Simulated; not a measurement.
# MgH2O2 (model structure): convergence and level of theory in optics, part 2 of 2

Aim: to see which settings the spectrum of MgH2O2 (model structure) depends on, and what each costs. The cell was made here by substitution or stacking, whether or not such a phase is known.

DFT, PBE, plane-wave PAW, default files, scalar-relativistic, independent-particle optical response without local fields.

So far. Step 5 (Functional PBEsol): The static polarisability goes from 0.623 to 0.638 Å, the least direct gap goes from 3.79 to 3.82 eV and the onset goes from 3.79 to 3.82 eV, at about the same cost. Step 7 (Settings drawn wide): The static polarisability hardly moves (0.6230 to 0.6239 Å), the least direct gap goes from 3.79 to 3.78 eV and the onset goes from 3.79 to 3.78 eV, at 5.5 times the base run's time.

### 8. Sum at the mesh points, 12×12×1

How good is the plain sum over mesh points?

input.yaml

```yaml
crystal:
  lattice:
    - [3.4313005446, 2.8e-09, 0.0]
    - [1.7156502699, 2.9715934411, 0.0]
    - [0.0, 0.0, 29.0796009597]
  atoms:
    - { symbol: Mg, position: [0.6666666667, 0.6666666667, 0.3506230635] }
    - { symbol: O, position: [0.0, 0.0, 0.3090297373] }
    - { symbol: O, position: [0.3333333333, 0.3333333333, 0.370588944] }
    - { symbol: H, position: [0.0, 0.0, 0.2757680286] }
    - { symbol: H, position: [0.3333333333, 0.3333333333, 0.336556962] }
  periodic: [true, true, false]
kpoints:
  mp_grid: { grid: [9, 9, 1] }
scf:
  occupations: { method: fixed }
hamiltonian:
  xc: pbe
  pseudopotentials: { kind: paw }
output:
  optics:
    e_range: [0, 12]
    de: 0.05
    sigma: 0.05
    nscf_kmesh: { grid: [12, 12, 1] }
    kdotp_interpolation: "off"
    bands: { spectra_wanted_up_to: 12 }
```

The run is started by

```
$ dft run input.yaml --threads 4 --pin off --max-ram 8192MiB --backend cpu --events-out ev --progress --plain --runs-dir out
```

Wall time 9.4 s (4 threads of AMD EPYC 7R43, shared host); peak memory 0.69 GiB; 35 s of CPU time.

Numbers from this step:

| Property | Result |
| --- | --- |
| static polarisability along x | 0.6231 Å |
| least direct gap on the mesh | 3.788 eV |
| bands summed | 41 |
| spectra valid up to | 16.09 eV |
| electrons in the f-sum | 6.516 |

The sum runs over mesh points 0.18 Å⁻¹ apart with no interpolation, so peaks are partly noise of the mesh and static values carry its error.

The absorbance of the free sheet has structure finer than the step of the table below, so its rows give means over 0.25 eV, whole bins alone (the curve runs from 0 to 12 eV). Peaks (eV: height): base run 10.650: 6.91, 11.050: 10.0, 11.250: 9.85, 11.850: 9.98; sum at the mesh points, 12×12×1 8.750: 6.10, 10.650: 7.42, 10.850: 8.63, 11.050: 11.7, 11.200: 12.8, 11.500: 8.43, 11.800: 10.3.

The runs together. The absorbance of the free sheet by photon energy; means over each step:

```
photon energy (eV)  base run (%)  sum at the mesh points, 12×12×1 (%)
              3.50             0                               2.9e-5
              3.75         0.528                                0.435
              4.00          1.32                                 1.47
              4.25          1.08                                 1.11
              4.50         0.882                                0.683
              4.75         0.729                                0.961
              5.00         0.632                                0.673
              5.25         0.967                                0.523
              5.50          1.04                                 1.51
              5.75          1.42                                 1.42
              6.00          1.52                                 1.02
              6.25          1.43                                 1.62
              6.50          1.42                                 1.27
              6.75          1.42                                 1.86
              7.00          1.62                                 1.09
              7.25          2.15                                 2.21
              7.50          2.51                                 3.10
              7.75          2.42                                 1.83
              8.00          2.30                                 2.09
              8.25          2.31                                 3.39
              8.50          2.74                                 1.69
              8.75          3.06                                 3.78
              9.00          2.88                                 2.26
              9.25          3.55                                 3.65
              9.50          3.90                                 3.72
              9.75          3.83                                 4.44
             10.00          3.80                                 3.11
             10.25          4.46                                 4.70
             10.50          5.17                                 4.90
             10.75          5.92                                 6.68
             11.00          8.36                                 7.61
             11.25          8.46                                 8.18
             11.50          5.80                                 6.29
             11.75          8.32                                 8.75
```

The static polarisability stays at 0.623 Å and the least direct gap stays at 3.79 eV, in 62 % of the base run's time.

### 9. The ladder

Missteps, static runs and runs along another axis are left out of this table.

Times are for 4 threads of AMD EPYC 7R43, shared host. Results by setting:

```
no.                                                run  static polarisability along x (Å)  least direct gap on the mesh (eV)   time  memory (GiB)
  1                                           spectrum                             0.6230                              3.788   15 s           1.1
  2                                     cutoff, 300 eV                             0.6248                              3.772   11 s          0.98
  3                                  functional PBEsol                             0.6375                              3.822   15 s           1.2
  4                                settings drawn wide                             0.6239                              3.780   83 s           2.1
  5  sum at the mesh points, 12×12×1 (k not converged)                             0.6231                              3.788  9.4 s          0.69
```

### 10. What came out

```json
{"static polarisability along x": "0.623 Å", "onset (0.5 % absorbance, or the direct gap if higher)": "3.79 eV", "strongest absorbance peak": "11.0 eV", "peak absorbance": "10.1 %"}
```

What this shows: The static polarisability, missteps apart, moves most in “functional PBEsol” (+2 %). It changes by under 1 % in “cutoff, 300 eV”, “settings drawn wide” and “sum at the mesh points, 12×12×1”. In the base run the highest peak of the absorbance is 10.1 % of normally incident light, at 11.04 eV (E ∥ x, up to 12 eV). Across the runs of step 9 the static polarisability along x runs from 0.623 Å (spectrum) to 0.638 Å (functional PBEsol), while the wall time spans a factor of 8.8. Excitons and phonon-assisted transitions are missing, and so are local fields; PBE gaps are as a rule too small, which pulls the onset down and the polarisability up. In the base run ε includes the program's bounded estimate of what the bands above those summed add. In the base run the cell is 29.1 Å high, and the in-plane polarisability is (ε − 1) times that height over 4π; a run in another cell uses its own height.

[Logs are printed without paths, hosts, clocks, repeated set-up lines and the standing remarks that a program may print on its own settings, such as how far it seeks lower states.]

[Hosts, paths, dates, database ids (printed as entryN), source tags and the programs' standing remarks are cut or masked in the printed files.]
